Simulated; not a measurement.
**Charge state −1 of Ag_Si in SiO2 (P3_121)**

Aim: the structure, spin and electronic states of Ag_Si in SiO2 (P3_121) with charge −1. The model is a cell of 72 host atoms with 1 Si taken out and 1 Ag put in.

Main program and level: unnamed code; plane-wave PAW DFT, r2SCAN; relaxation and single points of a defect supercell at fixed charge in a uniform background.

### Step 1. The starting structure

The cell holds 72 atoms: 23 Si, 48 O and 1 Ag. Cell: a = 9.842 Å, b = 9.842 Å, c = 10.833 Å, α = 90.0°, β = 90.0°, γ = 120.0°. It derives from SiO2 (space group P3_121). Nearest the centre at fractional (0.266, 0.266, 0.500): Ag10 at 0.00 Å, O9 at 1.61 Å, O14 at 1.61 Å, O16 at 1.62 Å, O4 at 1.62 Å, Si30 at 3.06 Å, Si38 at 3.06 Å, Si12 at 3.06 Å. The cell carries charge −1.

As a file:

```xyz
72
Lattice="9.8422 0.0000 0.0000 -4.9211 8.5236 0.0000 0.0000 0.0000 10.8331" Properties=species:S:1:pos:R:3 pbc="T T T"
Si    1.3066    2.2631    0.0000
Si   -1.1539    1.9987    3.6110
Si    2.3079    0.0000    1.8055
O     0.3072    1.7610    4.2497
O     0.7818    3.6474    0.6387
O    -1.0891    3.1152    2.4442
O     1.3715    1.1466    1.1668
O     3.2424    0.6144    2.9723
O     2.7678    2.5008    4.7778
Ag    1.3066    2.2631    5.4165
Si   -1.1539    1.9987    9.0276
Si    2.3079    0.0000    7.2220
O     0.3072    1.7610    9.6663
O     0.7818    3.6474    6.0552
O    -1.0891    3.1152    7.8608
O     1.3715    1.1466    6.5833
O     3.2424    0.6144    8.3889
O     2.7678    2.5008   10.1944
Si   -1.1539    6.5249    0.0000
Si   -3.6145    6.2605    3.6110
Si   -0.1527    4.2618    1.8055
O    -2.1533    6.0228    4.2497
O    -1.6787    7.9092    0.6387
O    -3.5496    7.3770    2.4442
O    -1.0891    5.4084    1.1668
O     0.7818    4.8762    2.9723
O     0.3072    6.7626    4.7778
Si   -1.1539    6.5249    5.4165
Si   -3.6145    6.2605    9.0276
Si   -0.1527    4.2618    7.2220
O    -2.1533    6.0228    9.6663
O    -1.6787    7.9092    6.0552
O    -3.5496    7.3770    7.8608
O    -1.0891    5.4084    6.5833
O     0.7818    4.8762    8.3889
O     0.3072    6.7626   10.1944
Si    6.2277    2.2631    0.0000
Si    3.7672    1.9987    3.6110
Si    7.2290    0.0000    1.8055
O     5.2283    1.7610    4.2497
O     5.7029    3.6474    0.6387
O     3.8320    3.1152    2.4442
O     6.2926    1.1466    1.1668
O     8.1635    0.6144    2.9723
O     7.6889    2.5008    4.7778
Si    6.2277    2.2631    5.4165
Si    3.7672    1.9987    9.0276
Si    7.2290    0.0000    7.2220
O     5.2283    1.7610    9.6663
O     5.7029    3.6474    6.0552
O     3.8320    3.1152    7.8608
O     6.2926    1.1466    6.5833
O     8.1635    0.6144    8.3889
O     7.6889    2.5008   10.1944
Si    3.7672    6.5249    0.0000
Si    1.3066    6.2605    3.6110
Si    4.7684    4.2618    1.8055
O     2.7678    6.0228    4.2497
O     3.2424    7.9092    0.6387
O     1.3715    7.3770    2.4442
O     3.8320    5.4084    1.1668
O     5.7029    4.8762    2.9723
O     5.2283    6.7626    4.7778
Si    3.7672    6.5249    5.4165
Si    1.3066    6.2605    9.0276
Si    4.7684    4.2618    7.2220
O     2.7678    6.0228    9.6663
O     3.2424    7.9092    6.0552
O     1.3715    7.3770    7.8608
O     3.8320    5.4084    6.5833
O     5.7029    4.8762    8.3889
O     5.2283    6.7626   10.1944
```

The host's dielectric constants go in as inputs: (2.49, 2.49, 2.52) for the electrons alone, (4.64, 4.64, 4.86) with the ions, computed on the host (DFPT, PBEsol, on the r2SCAN cell), and a cell off the functional's own equilibrium shifts the ionic part.

The cell's shortest repeat is 9.8 Å.

The total moment is held at 2 μB.

### Step 2. Geometry, r2SCAN

Each atom starts 0.05 Å or so off its site in a random direction: a symmetric start keeps its symmetry, and would miss off-centre moves and Jahn–Teller distortions. Forces are taken at one point at (¼, ¼, ¼). The cell holds 1 electron more than the neutral one, with a uniform background that keeps it neutral on the whole. The moment is locked at 2 μB to get this spin state; other moments, where tried, are runs of their own.

Input file qm1_M2.relax/input.yaml:

```yaml
crystal:
  lattice:
    - [4.92110207, 0.0, 0.0]
    - [-2.46055103, 4.2617994, 0.0]
    - [0.0, 0.0, 5.41653476]
  atoms:
    - { symbol: Si, position: [0.53102872, 0.53102872, 0.0] }
    - { symbol: Si, position: [0.0, 0.46897128, 0.66666667] }
    - { symbol: Si, position: [0.46897128, 0.0, 0.33333333] }
    - { symbol: O, position: [0.26903805, 0.413213, 0.78458424] }
    - { symbol: O, position: [0.586787, 0.85582505, 0.11791757] }
    - { symbol: O, position: [0.14417495, 0.73096195, 0.4512509] }
    - { symbol: O, position: [0.413213, 0.26903805, 0.21541576] }
    - { symbol: O, position: [0.73096195, 0.14417495, 0.5487491] }
    - { symbol: O, position: [0.85582505, 0.586787, 0.88208243] }
  supercell: [2, 2, 2]
  defects: [{ substitution: { at: 9, symbol: Ag } }]
total_charge: -1
basis:
  ecutwfc: 500
  xc_grid: 2
hamiltonian:
  xc: r2scan
  pseudopotentials: { kind: paw, paw: { folder: soft_1 } }
kpoints:
  mp_grid: { grid: [1, 1, 1], shift: [0.25, 0.25, 0.25] }
magnetization:
  spin_polarized: true
  initial_magnetization: 2
  spin_locking: { lock_magnetization: hard }
scf:
  occupations: { method: fixed }
  max_iter: 100
output:
  forces: true
  charged_corrections: { epsilon: [2.49, 2.49, 2.52], static_epsilon: [4.64, 4.64, 4.86] }
relax:
  f_tol: 0.02
  max_steps: 80
  random_displacement: { amplitude: 0.05, seed: 4179 }
checkpoint:
  write: "../qm1_M2.relax.run"
  compress: false
  write_wavefunctions: true
  write_every: 100000
```

On the command line:

```sh
dft run input.yaml --threads 4 --pin off --max-ram 15073MiB --backend cpu --events-out ev --progress --plain --runs-dir out
```

Numbers of over 12 decimals in the logs are rounded to 6 here.

The program printed:

```text
[... repeated set-up lines and file paths are left out, and long positions are rounded to six places ...]
Warning: This run holds its total moment fixed (magnetization.spin_locking.lock_magnetization: hard) and mixes its density by anderson or broyden (scf.mixing.algorithm, typed or taken by auto). [...]
Engine: dft, x86_64-unknown-linux-gnu
Pseudopotentials: kind: paw
Pseudopotential: Si, paw, valence charge 4, recommended cutoff 500 eV (meta_gga), soft_1/Si.paw
Pseudopotential: O, paw, valence charge 6, recommended cutoff 500 eV (meta_gga), soft_1/O.paw
Pseudopotential: Ag, paw, valence charge 19, recommended cutoff 500 eV (meta_gga), soft_1/Ag.paw
Functional definition: r2SCAN
  parameter k0 = 0.174
  parameter k1 = 0.065
  parameter a1 = 4.9479
  exchange = r2scan_x(k0 = k0, k1 = k1, a1 = a1)
  correlation = r2scan_c
Crystal: 72 atoms, lattice volume = 908.797 Å³
Basis set: ecut = 500 eV, 23025 PW (Γ), exchange–correlation on 144×144×160 points (8 copies of the dense FFT grid, shifted against one another)
Bands: 273, of which v1, the nominal top of the filled ones, is band 200 counted from 1 (199 counted from 0)
Symmetry: 1 space group operations
k-points: 1
Non-local potential: Si, projectors of the file, l = 0: 2, l = 1: 2, l = 2: 1
Non-local potential: O, projectors of the file, l = 0: 2, l = 1: 2, l = 2: 1
Non-local potential: Ag, projectors of the file, l = 0: 3, l = 1: 2, l = 2: 2, l = 3: 1
PAW form: soft (Blöchl's): semilocal exchange-correlation on the pseudo side does not see the compensation charge
PAW frozen core: Si, regenerated for the run's functional (the file was generated under x = pbe(κ = 0.804, μ = 0.219515), c = pbe(β = 0.066725))
PAW frozen core: O, regenerated for the run's functional (the file was generated under x = pbe(κ = 0.804, μ = 0.219515), c = pbe(β = 0.066725))
PAW frozen core: Ag, regenerated for the run's functional (the file was generated under x = pbe(κ = 0.804, μ = 0.219515), c = pbe(β = 0.066725))
PAW one-centre angular grid: Si, 302 points (default); XC on 160 Gauss nodes
PAW one-centre angular grid: O, 302 points (default); XC on 160 Gauss nodes
PAW one-centre angular grid: Ag, 590 points (default); XC on 160 Gauss nodes
Initial density: superposition of atomic densities (chi_scale 0.1, normalization cell, long waves kept (reshape's long-wave potential 0.52 eV rms))
Starting moments: Σ|m| = 2 μB on 72 of 72 sites
Initial wavefunctions: pseudopotential atomic-orbital guess
Functional: x = r2scan, c = r2scan; τ floored in thin density (d = 2e-4 eV/Å³)
SCF iter   1: F=—  HF=-49682.314751 eV  |F-HF|=—  |Δ(HF+E_count)|=         —  Δρ=6.55e-2 (↑6.55e-2 ↓6.25e-2)  dr2=1.40e2  dr2_τ=4.09e0  dr2_m=1.07e0  M=2.000 μB ∫|m|=2.097 μB  β_m=1.20  ethr=3.10e-3  ⟨swp⟩=5.0  Hψ=1782  notcnv=0  defer=140
preconditioner: auto → Resta (q_TF=auto, 2.380 Å⁻¹)  ε∞=2.7  [insulator: Δε(μ)=0.898 eV  Ē_g=18.968 eV  n_scr=212 (ndim 8)  ℏωp=24.4 eV  f_vac=0.006  ε∞_Penn≈2.7]
spin=Collinear: Resta preconditioning applied to the charge; magnetization (m = ρ↑ − ρ↓) channel mixes plain (no charge-response kernel on spin).
SCF iter   2: F=—  HF=-49655.817748 eV  |F-HF|=—  |Δ(HF+E_count)|=    2.65e1  Δρ=3.20e-2 (↑3.12e-2 ↓3.20e-2)  dr2=3.72e1  dr2_τ=3.90e-1  dr2_m=2.78e-2  M=2.000 μB ∫|m|=2.101 μB  β_m=1.20  ethr=3.10e-3  ⟨swp⟩=3.5  Hψ=974  notcnv=0  defer=140  κ⁻¹=1.0e0(r=1)
SCF iter   3: F=—  HF=-49653.395525 eV  |F-HF|=—  |Δ(HF+E_count)|=    2.42e0  Δρ=1.64e-2 (↑1.61e-2 ↓1.64e-2)  dr2=5.11e0  dr2_τ=8.78e-2  dr2_m=2.13e-2  M=2.000 μB ∫|m|=2.097 μB  β_m=1.20  ethr=3.10e-3  ⟨swp⟩=3.0  Hψ=956  notcnv=0  defer=140  κ⁻¹=6.1e-2(r=2)
SCF iter   4: F=—  HF=-49653.913780 eV  |F-HF|=—  |Δ(HF+E_count)|=   5.18e-1  Δρ=1.03e-2 (↑1.03e-2 ↓1.02e-2)  dr2=1.81e0  dr2_τ=3.85e-2  dr2_m=5.27e-3  M=2.000 μB ∫|m|=2.078 μB  β_m=1.20  ethr=1.28e-3  ⟨swp⟩=2.0  Hψ=568  notcnv=0  defer=140  κ⁻¹=9.0e-3(r=3)
SCF iter   5: F=—  HF=-49654.221695 eV  |F-HF|=—  |Δ(HF+E_count)|=   3.08e-1  Δρ=1.78e-3 (↑1.74e-3 ↓1.78e-3)  dr2=6.66e-2  dr2_τ=1.45e-3  dr2_m=6.07e-3  M=2.000 μB ∫|m|=2.077 μB  β_m=1.20  ethr=4.54e-4  ⟨swp⟩=3.0  Hψ=818  notcnv=0  defer=142  κ⁻¹=1.2e-3(r=4)
SCF iter   6: F=—  HF=-49654.247952 eV  |F-HF|=—  |Δ(HF+E_count)|=   2.63e-2  Δρ=1.02e-3 (↑1.01e-3 ↓1.02e-3)  dr2=2.57e-2  dr2_τ=5.85e-4  dr2_m=3.63e-5  M=2.000 μB ∫|m|=2.071 μB  β_m=1.20  ethr=1.66e-5  ⟨swp⟩=2.0  Hψ=722  notcnv=0  defer=142  κ⁻¹=1.1e-4(r=5)
SCF iter   7: F=—  HF=-49654.259681 eV  |F-HF|=—  |Δ(HF+E_count)|=   1.17e-2  Δρ=4.28e-4 (↑4.28e-4 ↓4.20e-4)  dr2=3.91e-3  dr2_τ=9.53e-5  dr2_m=3.25e-5  M=2.000 μB ∫|m|=2.070 μB  β_m=1.20  ethr=6.44e-6  ⟨swp⟩=2.5  Hψ=725  notcnv=0  defer=142  κ⁻¹=1.8e-5(r=6)
SCF iter   8: F=—  HF=-49654.263062 eV  |F-HF|=—  |Δ(HF+E_count)|=   3.38e-3  Δρ=1.44e-4 (↑1.40e-4 ↓1.44e-4)  dr2=5.28e-4  dr2_τ=1.17e-5  dr2_m=4.71e-6  M=2.000 μB ∫|m|=2.069 μB  β_m=1.20  ethr=9.78e-7  ⟨swp⟩=2.0  Hψ=774  notcnv=0  defer=142  κ⁻¹=6.0e-6(r=7)
SCF iter   9: F=—  HF=-49654.263406 eV  |F-HF|=—  |Δ(HF+E_count)|=   3.44e-4  Δρ=8.23e-5 (↑8.23e-5 ↓7.89e-5)  dr2=1.61e-4  dr2_τ=2.96e-6  dr2_m=5.50e-7  M=2.000 μB ∫|m|=2.068 μB  β_m=1.20  ethr=1.32e-7  ⟨swp⟩=2.0  Hψ=756  notcnv=0  defer=142  κ⁻¹=1.0e-6(r=8)
SCF iter  10: F=—  HF=-49654.263513 eV  |F-HF|=—  |Δ(HF+E_count)|=   1.07e-4  Δρ=3.16e-5 (↑3.13e-5 ↓3.16e-5)  dr2=2.34e-5  dr2_τ=5.97e-7  dr2_m=1.82e-7  M=2.000 μB ∫|m|=2.068 μB  β_m=1.20  ethr=4.01e-8  ⟨swp⟩=2.5  Hψ=759  notcnv=0  defer=142  κ⁻¹=7.4e-7(r=8)
SCF iter  11: F=-49654.263537 eV  HF=-49654.263533 eV  |F-HF|=3.83e-6  |Δ(HF+E_count)|=   2.05e-5  Δρ=1.49e-5 (↑1.49e-5 ↓1.46e-5)  dr2=4.19e-6  dr2_τ=1.34e-7  dr2_m=3.83e-8  M=2.000 μB ∫|m|=2.069 μB  ethr=2.50e-9  ⟨swp⟩=4.0  Hψ=1650  notcnv=0
SCF 1 converged in 11 iterations: F = -49654.263537 eV  dr2 = 4.19e-6
  greatest PAW one-centre occupation: 1.004 electrons in one spin orbital (limit 2), on the Ag atom at site 9 (counted from 0), in its partial waves of l = 0
relax step   1: F+E_penalty+E_count = -49654.26353700 eV  Δ(F+E_penalty+E_count) = +0.000e0 eV  max|allowed force component| = 2.037e1 eV/Å  Δτ_max = 0.0000 Å  (11 SCF iters, dr2 threshold 1.00e-5 eV, accepted)
[... the SCF cycles and remarks between the steps are left out from here to the last step ...]
relax step   2: F+E_penalty+E_count = -49665.61702535 eV  Δ(F+E_penalty+E_count) = -1.135e1 eV  max|allowed force component| = 6.600e0 eV/Å  Δτ_max = 0.1946 Å  (8 SCF iters, dr2 threshold 1.00e-4 eV, accepted)
[...]
SCF iter   3: F=—  HF=-49670.519288 eV  |F-HF|=—  |Δ(HF+E_count)|=   9.90e-5  Δρ=1.42e-4 (↑1.42e-4 ↓1.41e-4)  dr2=4.06e-4  dr2_τ=6.74e-6  dr2_m=1.24e-6  M=2.000 μB ∫|m|=2.183 μB  β_m=1.20  ethr=2.49e-7  ⟨swp⟩=1.5  Hψ=516  notcnv=0  defer=135  κ⁻¹=2.4e-2(r=2)
SCF iter   4: F=—  HF=-49670.519282 eV  |F-HF|=—  |Δ(HF+E_count)|=   6.60e-6  Δρ=4.77e-5 (↑4.77e-5 ↓4.29e-5)  dr2=3.85e-5  dr2_τ=8.11e-7  dr2_m=5.73e-7  M=2.000 μB ∫|m|=2.183 μB  β_m=1.20  ethr=1.01e-7  ⟨swp⟩=2.0  Hψ=812  notcnv=0  defer=134  κ⁻¹=3.5e-3(r=3)
SCF iter   5: F=—  HF=-49670.520055 eV  |F-HF|=—  |Δ(HF+E_count)|=   7.73e-4  Δρ=2.67e-5 (↑2.53e-5 ↓2.67e-5)  dr2=1.15e-5  dr2_τ=2.68e-7  dr2_m=2.16e-7  M=2.000 μB ∫|m|=2.183 μB  β_m=1.20  ethr=9.62e-9  ⟨swp⟩=2.5  Hψ=812  notcnv=0  defer=134  κ⁻¹=1.4e-3(r=4)
SCF iter   6: F=—  HF=-49670.520058 eV  |F-HF|=—  |Δ(HF+E_count)|=   3.34e-6  Δρ=1.40e-5 (↑1.40e-5 ↓1.38e-5)  dr2=3.52e-6  dr2_τ=6.75e-8  dr2_m=1.50e-8  M=2.000 μB ∫|m|=2.183 μB  β_m=1.20  ethr=2.87e-9  ⟨swp⟩=2.0  Hψ=809  notcnv=0  defer=134  κ⁻¹=2.7e-4(r=5)
SCF iter   7: F=—  HF=-49670.520059 eV  |F-HF|=—  |Δ(HF+E_count)|=   1.05e-6  Δρ=5.90e-6 (↑4.69e-6 ↓5.90e-6)  dr2=5.20e-7  dr2_τ=1.54e-8  dr2_m=3.80e-8  M=2.000 μB ∫|m|=2.183 μB  β_m=1.20  ethr=8.80e-10  ⟨swp⟩=2.0  Hψ=810  notcnv=0  defer=134  κ⁻¹=4.3e-5(r=6)
SCF iter   8: F=—  HF=-49670.520059 eV  |F-HF|=—  |Δ(HF+E_count)|=   2.08e-7  Δρ=2.32e-6 (↑2.20e-6 ↓2.32e-6)  dr2=1.08e-7  dr2_τ=2.20e-9  dr2_m=7.69e-10  M=2.000 μB ∫|m|=2.183 μB  β_m=1.20  ethr=1.30e-10  ⟨swp⟩=2.0  Hψ=810  notcnv=0  defer=134  κ⁻¹=8.9e-6(r=7)
SCF iter   9: F=-49670.520060 eV  HF=-49670.520060 eV  |F-HF|=2.94e-8  |Δ(HF+E_count)|=   6.81e-8  Δρ=1.29e-6 (↑1.29e-6 ↓1.29e-6)  dr2=3.67e-8  dr2_τ=8.05e-10  dr2_m=7.16e-10  M=2.000 μB ∫|m|=2.183 μB  ethr=2.50e-11  ⟨swp⟩=4.0  Hψ=1460  notcnv=0
SCF 13 converged in 9 iterations: F = -49670.520060 eV  dr2 = 3.67e-8
relax step  13: F+E_penalty+E_count = -49670.52005959 eV  Δ(F+E_penalty+E_count) = -4.274e-4 eV  max|allowed force component| = 9.085e-3 eV/Å  Δτ_max = 0.0080 Å  (9 SCF iters, accepted)
NSCF: frozen V_eff on 1 k-points
the band table was solved once a step of the walk had ended and its energy, with any forces and stress, was formed, with the checks that follow a solve (2936 applications of the Hamiltonian). They found nothing against the state; [...]
iter 1 solved again at ethr=9.18e-12 eV; its pass at ethr=3.10e-3 eV (dr2=3.67e-8 eV) is discarded
SCF iter   1: F=—  HF=-49670.520060 eV  |F-HF|=—  |Δ(HF+E_count)|=         —  Δρ=1.29e-6 (↑1.29e-6 ↓1.29e-6)  dr2=3.67e-8  dr2_τ=8.05e-10  dr2_m=7.16e-10  M=2.000 μB ∫|m|=2.183 μB  β_m=1.20  ethr=9.18e-12  ⟨swp⟩=1.0  Hψ=1516  notcnv=0
SCF iter   2: F=-49670.520060 eV  HF=-49670.520060 eV  |F-HF|=1.88e-8  |Δ(HF+E_count)|=   1.47e-8  Δρ=9.27e-7 (↑9.12e-7 ↓9.27e-7)  dr2=2.09e-8  dr2_τ=3.72e-10  dr2_m=2.58e-11  M=2.000 μB ∫|m|=2.183 μB  ethr=9.17e-12  ⟨swp⟩=3.0  Hψ=1065  notcnv=0
SCF 14 converged in 2 iterations: F = -49670.520060 eV  dr2 = 2.09e-8
NSCF: frozen V_eff on 1 k-points
the band table was solved once a step of the walk had ended and its energy, with any forces and stress, was formed, with the checks that follow a solve (1899 applications of the Hamiltonian). They found nothing against the state; [...]
SCF converged after 2 iterations
Stability not checked: this state was not tested for a lower state beside it, because the mixer in use, unlike msr1, does not test its closes by its own steps (another_mixer; see scf.mixing.algorithm and scf.lower_state_search)
Magnetization: 2.0000 μB (201.0000 up, 199.0000 down)
Absolute magnetization: 2.1819 μB (∫|ρ↑−ρ↓|, with the PAW one-centre terms)
Spin contamination: 0.0077 ħ² per cell (⟨S²⟩ above its minimum at these occupations)
Per-site moments (μB) at R_I (Å): [(6.765714708313374e-6, 0.666414), (0.000611636, 0.663498), (-4.169232436200931e-5, 0.664350), [... 69 left out ...]
Free energy (F): -49670.520060 eV
Harris-Foulkes:  -49670.520060 eV  (|F-HF|=1.88e-8)
Internal energy: -49670.520060 eV  (E = F + TS)
E sigma→0 (E₀):  -49670.520060 eV
Fermi energy:    3.811878 (↑ 3.811878, ↓ 3.491290) eV
--- Per-component energies (eV) ---
  E_band       = -2320.601661
  E_kinetic    = 9824.755510
  E_local      = -27187.937493  (includes V_loc(G=0)·N_el)
  E_nonlocal   = 3007.002116
  E_hartree    = 10406.422646
  E_xc         = -4825.705475
  E_vxc        = -6401.564409  (∫ρ·V_xc dr)
  E_paw        = -23857.568609  (= ΣΔE_a)
  E_vpaw       = -2778.588205  (= ΣTr[D̂ρ^β])
  E_aug_tail   = 0.013629  (compensation charges beyond the density's cutoff)
  E_vtau       = 402.872399  (kinetic-family band-sum trace: ∫τ·v_τ [+ j·A + Jᵃ·Aᵃ] dr)
  E_ewald      = -17033.701943
  E_core_change = -3.800441  (= ΣΔE_core)
  E_smearing   = -0.000000  (= −TS)
  E_closure    = 0.000000  (closes the sum)
  E_deformation_potential = -11.994269  (in the stress; not in F)
  Σ components = -49670.520060   (vs F -49670.520060, Δ=0.00e0)
--- Forces (eV/Å), atoms counted from 1 ---
  atom   1  Si    -0.00109023    -0.00126027     0.00482674
  atom   2  Si    -0.00076332    -0.00072480     0.00364007
  [... 1 atom left out ...]
  atom   4  O      0.00113239    -0.00081287     0.00071977
  [... 4 atoms left out ...]
  atom   9  O     -0.00102115     0.00131657     0.00194306
  atom  10  Ag     0.00318376    -0.00265846    -0.00377042
  [... 1 atom left out ...]
  atom  12  Si    -0.00043062     0.00045600    -0.00201423
  [... 1 atom left out ...]
  atom  14  O     -0.00336260     0.00166677     0.00215720
  [... 1 atom left out ...]
  atom  16  O     -0.00111471    -0.00031766    -0.00092179
  [... 13 atoms left out ...]
  atom  30  Si     0.00039176    -0.00197910    -0.00483642
  [... 1 atom left out ...]
  atom  32  O      0.00004737     0.00048964     0.00076434
  [... 5 atoms left out ...]
  atom  38  Si     0.00049063     0.00120152     0.00495440
  [... 34 atoms left out ...]
  max |Σ_I F_I| component: 6.95e-4 eV/Å
--- Charged-cell corrections in eV (Makov–Payne, q = -1.000 e, ε = [4.640, 4.640, 4.860]) ---
  F (periodic)     = -49670.520060  (uncorrected; the corrections below are reported, never added to it)
  E_corr1          = +0.447975  (monopole, q²α_M/2ε̄L, of the cell on which ε is isotropic)
  F Makov-Payne    = -49670.072085  (F + E_corr1; no measured alignment; for a localised charge, not one spread in a band: unchecked)
  no potential alignment in this run, which stands beside a crystal: run the host's input off dft write-host-input, and read the two finished runs by dft place-levels (neither reads a slab, a wire or a sheet, whose cell leaves a vacuum)
--- Band table (eV) ---
  k-point 0 ↑: bands = ["-90.4598", "-53.1319", "-52.9975", "-52.9559", [... 265 left out ...] "15.0948", "15.1442", "15.2007", "15.2280"]
  k-point 0 ↓: bands = ["-89.5857", "-52.1898", "-52.1454", "-52.0952", [... 265 left out ...] "15.1105", "15.1611", "15.2246", "15.2547"]
--- Relaxed structure (13 steps of the walk, 12 accepted, 0 SCFs on fresh bases) ---
  F+E_penalty+E_count = -49670.52005959 eV   max|allowed force component| = 9.085e-3 eV/Å
  atoms:
    - { symbol: Si, position: [0.270226, 0.270244, 0.000200] }
    - { symbol: Si, position: [0.012839, 0.224762, 0.330052] }
    [... 1 atom left out ...]
    - { symbol: O, position: [0.154473, 0.193458, 0.361976] }
    [... 4 atoms left out ...]
    - { symbol: O, position: [0.481065, 0.259233, 0.467170] }
    - { symbol: Ag, position: [0.317733, 0.317688, 0.500271] }
    [... 1 atom left out ...]
    - { symbol: Si, position: [0.224628, 0.012749, 0.670301] }
    [... 1 atom left out ...]
    - { symbol: O, position: [0.259391, 0.481113, 0.533198] }
    [... 1 atom left out ...]
    - { symbol: O, position: [0.193347, 0.154405, 0.638441] }
    [... 13 atoms left out ...]
    - { symbol: Si, position: [0.220501, 0.522296, 0.664793] }
    [... 1 atom left out ...]
    - { symbol: O, position: [0.271589, 0.945179, 0.550985] }
    [... 5 atoms left out ...]
    - { symbol: Si, position: [0.522332, 0.220477, 0.335564] }
    [... 34 atoms left out ...]
```

Run time: 12 min. Hardware: 4 threads of Intel Xeon Platinum 8259CL at 2.50GHz (Skylake/Cascade Lake), shared host; peak memory 3.8 GiB.

The steps of the relaxation:

```tsv
step	energy less that of the first step (eV)	largest force component (eV/Å)
1	0.0000	20.3730
2	-11.3535	6.5997
3	-14.8369	1.9726
4	-15.6814	0.9270
5	-16.0931	0.3644
6	-16.1236	0.2890
7	-16.1634	0.0874
8	-16.2298	0.2473
9	-16.2216	0.2209
10	-16.2537	0.0557
11	-16.2556	0.0328
12	-16.2561	0.0263
13	-16.2565	0.0091
```

Relaxation step 9 was tried and not accepted.

The atoms that moved most (Å, from the sites as typed, ahead of the random displacement, the mean shift of all atoms taken out):

```tsv
atom	dx	dy	dz	length
O9	0.694	-0.286	0.281	0.802
O14	-0.594	0.458	-0.281	0.801
Ag10	0.260	0.450	0.001	0.519
O40	0.423	-0.040	-0.280	0.509
O34	-0.246	0.346	0.281	0.509
O16	-0.225	0.174	0.331	0.437
O4	0.264	-0.107	-0.330	0.436
O32	-0.297	0.152	-0.088	0.345
```

The largest force component ends at 0.0091 eV/Å, within the tolerance of 0.02 eV/Å. The energy fell by 16.26 eV, counted from the randomly displaced start.

Neighbours of Ag10 at the end:

```tsv
atom	distance (Å)
O14	1.992
O9	1.992
O16	2.087
O4	2.087
Si30	3.174
Si38	3.175
Si12	3.239
Si2	3.240
```

(Part 1 of 2 ends here.)

[Logs are printed without paths, hosts, clocks, repeated set-up lines and the standing remarks that a program may print on its own settings, such as how far it seeks lower states.]

[Hosts, paths, dates, database ids (printed as entryN), source tags and the programs' standing remarks are cut or masked in the printed files.]

[A defect's name tells the site on which it was built; relaxed atoms can leave that site.]

[For some hosts the program warned that the k-mesh of the response run may be too coarse for force constants and the static dielectric constant; such warnings are not shown here.]
